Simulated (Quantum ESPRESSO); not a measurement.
# Plane-wave count, real-space grid and wave-function memory for orthorhombic SrFe₂As₂

## What is wanted

Before a plane-wave calculation on SrFe₂As₂ is sent to a machine, or extended to doped or magnetic cells, its size should be known. Three quantities set it: the number of reciprocal-lattice vectors that carry the density, the real-space grid for the Fourier transforms, and the memory for the wave functions. All three follow from the cell and the cutoffs by counting.

The case is the low-temperature orthorhombic phase, in its primitive cell of five atoms. The starting structure came from the Crystallography Open Database.

| quantity | symbol | value | unit | origin |
| --- | --- | --- | --- | --- |
| volume of the cell | V | 94.62 | Å³ | from the cell |
| length of cell vector 1 | ∣a_1∣ | 6.751 | Å | from the cell |
| length of cell vector 2 | ∣a_2∣ | 6.739 | Å | from the cell |
| length of cell vector 3 | ∣a_3∣ | 3.923 | Å | from the cell |
| cutoff of the wave functions | E_c | 544.2 | eV | setting of the run |
| cutoff of the density | E_ρ | 3810 | eV | setting of the run |
| potentials | set | GBRV 1.5 LDA | – | setting of the run |
| states at each k-point | N_b | 37 | – | computed [1] |
| irreducible k-points | N_k | 95 | – | computed [1] |
| spin channels | N_s | 2 | – | setting of the run |
| hardware | host | Intel(R) Xeon(R) Platinum 8375C CPU @ 2.90GHz (Ice Lake), 4 processes in 4 pools of k-points | – | computed [1] |

[1] Computed: Quantum ESPRESSO 7.5, DFT, LDA, plane waves with GBRV 1.5 LDA potentials, no spin-orbit coupling.

Constants: ħ^2/2m_0 = 3.81 eV Å².

The numbers of states and k-points are taken from the run itself, so the memory estimate doesn't predict them.

## The model

A plane wave is kept if its kinetic energy lies below the cutoff:

ħ²G²/2m₀ ≤ E

The allowed vectors fill a sphere of radius G. Each owns a volume (2π)³/V of reciprocal space. Dividing the volume of the sphere by this share gives

N = V G³/6π²

The approximation is to replace a count of discrete points by a volume. It is good when the sphere holds many points.

The density contains products of a wave function with its conjugate. Two vectors from a sphere of radius G_c differ by at most 2G_c, so the density needs E_ρ = 4E_c. The augmentation charges of ultrasoft potentials vary faster in space and call for a larger ratio.

For the grid, a reciprocal-lattice vector obeys G·a_i = 2πm_i with integer m_i. Since |G·a_i| can't exceed G_ρ|a_i|, the index is bounded by

m_i ≤ G_ρ|a_i|/2π

Indices from −m_i to +m_i need 2m_i + 1 points. The number is then raised to one with small prime factors, for which the fast Fourier transform is efficient.

## The working

**Density sphere.** The ratio of the cutoffs is

E_ρ/E_c = 3810 eV / 544.2 eV = 7.00

which is above 4, as the ultrasoft potentials require. The radius is

G_ρ = √(3810 eV / 3.81 eV Å²) = 31.623 Å⁻¹

and the number of vectors is

N_G = 94.62 Å³ × (31.623 Å⁻¹)³ / 6π² = 2.992×10⁶ / 6π² = 50530

**Plane waves per k-point.** The count goes as the cutoff to the power 3/2, so

N_pw = 50530 / 7.00^(3/2) = 2730

**Grid.** The bounds on the indices are

m₁ = 31.623 Å⁻¹ × 6.751 Å / 2π = 33.98

m₂ = 31.623 Å⁻¹ × 6.739 Å / 2π = 33.92

m₃ = 31.623 Å⁻¹ × 3.923 Å / 2π = 19.74

The integer parts are 33, 33 and 19, which need 67, 67 and 39 points. Going up from each to the next integer with no prime factor above 5 gives n₁ = 72, n₂ = 72 and n₃ = 40.

The sphere fills only a modest share of this grid:

f = 50530 / (72 × 72 × 40) = 0.244

Before any rounding of the grid, the share is N_G divided by the product of the three lengths G_ρ|a_i|/π, which is (π/6) V/(|a₁||a₂||a₃|). An orthogonal cell would reach π/6. Here the primitive vectors are skewed and V is only about half the product of their lengths, which accounts for most of the loss.

**Memory.** A complex number in double precision takes 16 bytes, and 1 MiB is 2²⁰ bytes. For all k-points and both spins,

M_ψ = 16 N_pw N_b N_k N_s = 16 × 2730 × 37 × 95 × 2 / 2²⁰ = 293 MiB

| quantity | this estimate | held against | unit | estimate less reference |
| --- | --- | --- | --- | --- |
| vectors of the density, against the program's count | 50530 | 50435 (a) | – | +95 (+0.2 %) |
| grid along vector 1, against the grid used | 72 | 72 (a) | – | 0 |
| grid along vector 2, against the grid used | 72 | 72 (a) | – | 0 |
| grid along vector 3, against the grid used | 40 | 40 (a) | – | 0 |
| wave functions, beside the peak memory of the run | 293 | 810 (a) | MiB | −517 (−64 %) |

(a) Full calculation, as in [1].

## The answer and its doubt

The density needs about 50,500 vectors and a grid of 72 × 72 × 40 points. The wave functions take about 293 MiB if all are held in memory at once.

The vector count agrees with the program's. Some thousands of lattice points lie close to the surface of the sphere and fall in or out almost at random, so a scatter of order a hundred is to be expected, and the difference of 95 needs no other cause.

The grid agrees in all three directions, but the third is close to a step. If m₃ reached 20, the grid would need 41 points and would go up to 45. A vector a₃ longer by little more than 1 %, or a density cutoff higher by about 3 %, is enough.

The memory comparison sets a part beside a whole. The 810 MiB are the peak of the run, which also holds grids, augmentation tables, mixing history and work arrays. The run used four processes, each with its own share of the k-points, so the wave functions are divided among them while much of the rest is repeated. If the peak is the sum over the processes, the wave functions are at most about a third of it. If it belongs to one process, that process's share of them is roughly 70 MiB, less than a tenth. They may also have been kept on disk. In each case M_ψ is no substitute for the memory to be requested.

## What would do better

A memory report for each process, split by array, would settle what sets the peak. Repeating the run with a different number of k-point pools would separate the repeated part from the divided part. Whether the cutoffs are high enough is a separate matter, to be tested by raising them and watching the energy and forces. Raising E_ρ costs only grid work, whereas raising E_c makes every matrix operation larger.

## Range of validity

**Temperature.** It enters only through the cell, and through extra states if the electronic smearing is made wide. Above the structural transition the same formulas hold with the tetragonal cell vectors.

**Size and doping.** The volume estimate improves as the cell grows; for very small cells or low cutoffs the points must be counted one by one. A doped supercell raises N_pw and N_b in proportion to V, while N_k falls roughly as 1/V at a fixed density of k-points, so M_ψ grows about as V. Lower symmetry adds k-points.

**Magnetic order.** The stripe antiferromagnetic order known in this phase doesn't fit into the five-atom cell. The doubled cell it needs has twice the density vectors and, by the same scaling, about twice the wave-function memory.

**Spin-orbit coupling.** Each state becomes a spinor with 2N_pw components, and about 2N_b states replace the two separate spin channels. At the same number of k-points, M_ψ doubles.

Measured cost: 2.2 min on 4 MPI ranks of Intel Xeon Platinum 8375C at 2.90GHz (Ice Lake), shared host (Quantum ESPRESSO's pw.x, SCF, LDA, spin-polarised, SrFe2As2, 5 atoms, k-mesh 8×8×8, cutoff 544.2 eV).
